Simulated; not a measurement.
# Preparing MgB2C2 (Pnnm) as a host crystal

Aim: the runs on the perfect crystal MgB2C2 (Pnnm) that a defect calculation needs first.

Method: plane-wave PAW DFT, LDA; relaxation of the host's cell and atoms, in the first sound run; inputs show where later runs differ.

This is a report of a sequence of runs, with most program output left out.

## 1. Set-up

The structure is orthorhombic, space group Pnnm (No. 58). Conventional cell: a = 4.615 Å, b = 7.179 Å, c = 2.765 Å, α = 90.00°, β = 90.00°, γ = 90.00°. Mg has 6 C at 2.32 to 2.40 Å and 6 B at 2.42 to 2.44 Å nearest. Nearest to B lie 3 C at 1.57 to 1.59 Å and 3 Mg at 2.42 to 2.44 Å. Nearest to C lie 3 B at 1.57 to 1.59 Å and 3 Mg at 2.32 to 2.40 Å. Farther neighbours are not listed.

## 2. Host cell relaxation

Lattice and positions are set free, within the symmetry that the program keeps.

cell/input.yaml

```yaml
crystal:
  lattice:
    - [4.6147737, 0.0, 0.0]
    - [0.0, 7.1788714, 0.0]
    - [0.0, 0.0, 2.7652963]
  atoms:
    - { symbol: Mg, position: [0.5, 0.5, 0.5] }
    - { symbol: Mg, position: [0.0, 0.0, 0.0] }
    - { symbol: B, position: [0.88345094, 0.72962569, 0.5] }
    - { symbol: B, position: [0.11654906, 0.27037431, 0.5] }
    - { symbol: B, position: [0.61654906, 0.22962569, 0.0] }
    - { symbol: B, position: [0.38345094, 0.77037431, 0.0] }
    - { symbol: C, position: [0.785476, 0.22034042, 0.5] }
    - { symbol: C, position: [0.214524, 0.77965958, 0.5] }
    - { symbol: C, position: [0.714524, 0.72034042, 0.0] }
    - { symbol: C, position: [0.285476, 0.27965958, 0.0] }
basis:
  ecutwfc: 420
  xc_grid: 2
hamiltonian:
  xc: lda
kpoints:
  mp_grid: { grid: [6, 4, 10] }
scf:
  occupations: { method: fixed }
  max_iter: 100
relax:
  f_tol: 0.005
  max_steps: 60
  cell: {}
output:
  forces: true
  stress: true
checkpoint:
  write: "../cell.run"
  compress: false
  write_wavefunctions: false
  write_every: 100000
```

Command:

```sh
$ dft run input.yaml --threads 4 --pin off --max-ram 7536MiB --backend cpu --events-out ev --progress --plain --runs-dir out
```

Elapsed: 9.4 s, on 4 threads of Intel Xeon 6975P-C (Granite Rapids), shared host; peak memory 0.56 GiB.

The steps of the relaxation:

| step | energy less that of the first step (eV) | largest force component (eV/Å) | pressure (GPa) | volume (Å³) |
| --- | --- | --- | --- | --- |
| 1 | 0.0000 | 0.0599 | -4.81 | 91.61 |
| 2 | -0.0336 | 0.0510 | -2.02 | 90.13 |
| 3 | -0.0433 | 0.0628 | 0.14 | 88.93 |
| 4 | -0.0437 | 0.0263 | 0.09 | 88.93 |
| 5 | -0.0436 | 0.0031 | 0.00 | 88.98 |
| 6 | -0.0374 | 0.0031 | -0.10 | 88.98 |
| 7 | -0.0377 | 0.0018 | 0.00 | 88.90 |
| 8* | -0.0374 | 0.0018 | 0.00 | 88.90 |

Relaxation steps marked * repeat the geometry before them on a plane-wave basis chosen anew for their cell, so energy and pressure can jump there. The log counts 2 steps on a newly chosen plane-wave basis, not all of them marked here; energy and pressure can jump at such steps.

Forces are held to the 8 operations that the run works with; a distortion that breaks them can't arise in this run.

| conventional cell, symmetrised | before | after | change |
| --- | --- | --- | --- |
| a (Å) | 4.615 | 4.584 | -0.7 % |
| b (Å) | 7.179 | 7.064 | -1.6 % |
| c (Å) | 2.765 | 2.745 | -0.7 % |
| volume (Å³/atom) | 9.16 | 8.89 | -3.0 % |

Numbers from this step:

```
pressure : -0.001526 GPa
```

The relaxation ends with a largest force component of 0.0018 eV/Å and a pressure of 0.00 GPa.

## 3. Primitive cell on a dense mesh

A dense mesh gives the host's converged energy, against which the supercell's sampling is tested.

This step: plane-wave PAW DFT, LDA; single point of the host's primitive cell on a dense mesh.

dense/input.yaml

```yaml
crystal:
  lattice:
    - [4.5839536486, 0.0, 0.0]
    - [0.0, 7.0641411768, 0.0]
    - [0.0, 0.0, 2.7453553765]
  atoms:
    - { symbol: Mg, position: [0.5, 0.5, 0.5] }
    - { symbol: Mg, position: [0.0, 0.0, 0.0] }
    - { symbol: B, position: [0.8850266999, 0.7291480478, 0.5] }
    - { symbol: B, position: [0.1149733001, 0.2708519522, 0.5] }
    - { symbol: B, position: [0.6149733001, 0.2291480478, 0.0] }
    - { symbol: B, position: [0.3850266999, 0.7708519522, 0.0] }
    - { symbol: C, position: [0.7835185838, 0.22048594, 0.5] }
    - { symbol: C, position: [0.2164814162, 0.77951406, 0.5] }
    - { symbol: C, position: [0.7164814162, 0.72048594, 0.0] }
    - { symbol: C, position: [0.2835185838, 0.27951406, 0.0] }
basis:
  ecutwfc: 420
  xc_grid: 2
hamiltonian:
  xc: lda
kpoints:
  mp_grid: { grid: [6, 4, 10] }
scf:
  occupations: { method: fermi_dirac, width: 0.01 }
  max_iter: 80
```

It took 1.2 s on 4 threads; peak memory 0.51 GiB; 4.3 s of CPU time.

## 4. Self-consistent run

This step: plane-wave PAW DFT, LDA; single point of the defect-free supercell, a test of its k-points.

System of this step: MgB2C2 (Pnnm). The cell holds 60 atoms: 12 Mg, 24 B and 24 C. Cell: a = 8.421 Å, b = 8.421 Å, c = 8.236 Å, α = 90.0°, β = 90.0°, γ = 66.0°.

pristine.sampling/input.yaml

```yaml
crystal:
  lattice:
    - [4.5839536486, 7.0641411768, 0.0]
    - [-4.5839536486, 7.0641411768, 0.0]
    - [0.0, 0.0, 8.2360661294]
  atoms:
    - { symbol: Mg, position: [0.0, 0.5, 0.1666666667] }
    - { symbol: Mg, position: [0.5, 0.0, 0.1666666667] }
    - { symbol: Mg, position: [0.0, 0.0, 0.0] }
    - { symbol: Mg, position: [0.5, 0.5, 0.0] }
    - { symbol: B, position: [0.3070873739, 0.4220606739, 0.1666666667] }
    - { symbol: B, position: [0.8070873739, 0.9220606739, 0.1666666667] }
    - { symbol: B, position: [0.1929126261, 0.0779393261, 0.1666666667] }
    - { symbol: B, position: [0.6929126261, 0.5779393261, 0.1666666667] }
[... 48 atom lines left out ...]
    - { symbol: C, position: [0.2184836781, 0.5020022619, 0.6666666667] }
    - { symbol: C, position: [0.7184836781, 0.0020022619, 0.6666666667] }
    - { symbol: C, position: [0.2815163219, 0.9979977381, 0.6666666667] }
    - { symbol: C, position: [0.7815163219, 0.4979977381, 0.6666666667] }
basis:
  ecutwfc: 420
  xc_grid: 2
hamiltonian:
  xc: lda
kpoints:
  mp_grid: { grid: [1, 1, 1] }
scf:
  occupations: { method: fermi_dirac, width: 0.01 }
  max_iter: 80
```

The job ended after 1 s (4 threads; peak memory 0.65 GiB; 3.2 s of CPU time).

Numbers from this step:

```yaml
energy_over_dense_mesh: -0.01264 eV/atom
```

## 5. Defect free supercell relaxed from displaced atoms

This step: plane-wave PAW DFT, LDA; relaxation of the defect-free supercell from random displacements, a test of the host's stability.

pristine.rattled/input.yaml, as its differences from pristine.sampling/input.yaml of step 4:

```diff
@@ -76 +76,12 @@
   max_iter: 80
+output:
+  forces: true
+relax:
+  f_tol: 0.01
+  max_steps: 120
+  random_displacement: { amplitude: 0.08, seed: 57 }
+checkpoint:
+  write: "../pristine.rattled.run"
+  compress: false
+  write_wavefunctions: false
+  write_every: 100000
```

It took 4.8 s on 4 threads; peak memory 0.68 GiB.

Relaxation path:

| step | energy less that of the first step (eV) | largest force component (eV/Å) |
| --- | --- | --- |
| 1 | 0.0000 | 4.7522 |
| 2 | -3.5040 | 2.1774 |
| 3 | -4.4946 | 0.0748 |
| 4 | -4.4995 | 0.0047 |
| 5 | -4.4995 | 0.0046 |

The atoms that moved most (Å, from the sites as typed, ahead of the random displacement, the mean shift of all atoms taken out):

| atom | dx | dy | dz | length |
| --- | --- | --- | --- | --- |
| B5 | -0.037 | 0.015 | 0.000 | 0.040 |
| B47 | 0.037 | -0.015 | 0.000 | 0.040 |
| B51 | -0.037 | -0.015 | 0.000 | 0.040 |
| B45 | -0.037 | 0.015 | 0.000 | 0.040 |
| B7 | 0.037 | -0.015 | 0.000 | 0.040 |
| B31 | -0.037 | -0.014 | 0.000 | 0.040 |
| B11 | -0.037 | -0.014 | 0.000 | 0.040 |
| B29 | 0.037 | 0.014 | 0.000 | 0.040 |

The relaxation ends 75 meV an atom lower than the displaced start, with a largest force component of 0.0046 eV/Å.

## 6. Outcome

* primitive cell vectors, lengths: 4.584, 7.064, 2.745 Å
* symmetric supercell less the displaced and relaxed one: 0.000 eV
* energy an atom at the zone centre alone less that on the dense mesh: -0.013 eV

Step 2: The cell shrank by 3.0 % in volume. Step 2: First to last step the energy falls by 0.037 eV, across changes of basis; the largest move, 0.009 Å, is that of C7 and 3 other atoms alike. Step 5: The energy fell by 4.499 eV from the randomly displaced start; against the sites as typed, B5 ends farthest off, by 0.04 Å, once the mean shift is taken out. The displaced cell ends within 0.01 eV of the symmetric one, so no lower structure shows in this supercell. All at zero temperature.

[Logs are printed without paths, hosts, clocks, repeated set-up lines and the standing remarks that a program may print on its own settings, such as how far it seeks lower states.]

[Hosts, paths, dates, database ids (printed as entryN), source tags and the programs' standing remarks are cut or masked in the printed files.]

[Runs of the host that timed out are not shown.]

[For some hosts the program warned that the k-mesh of the response run may be too coarse for force constants and the static dielectric constant; such warnings are not always shown.]
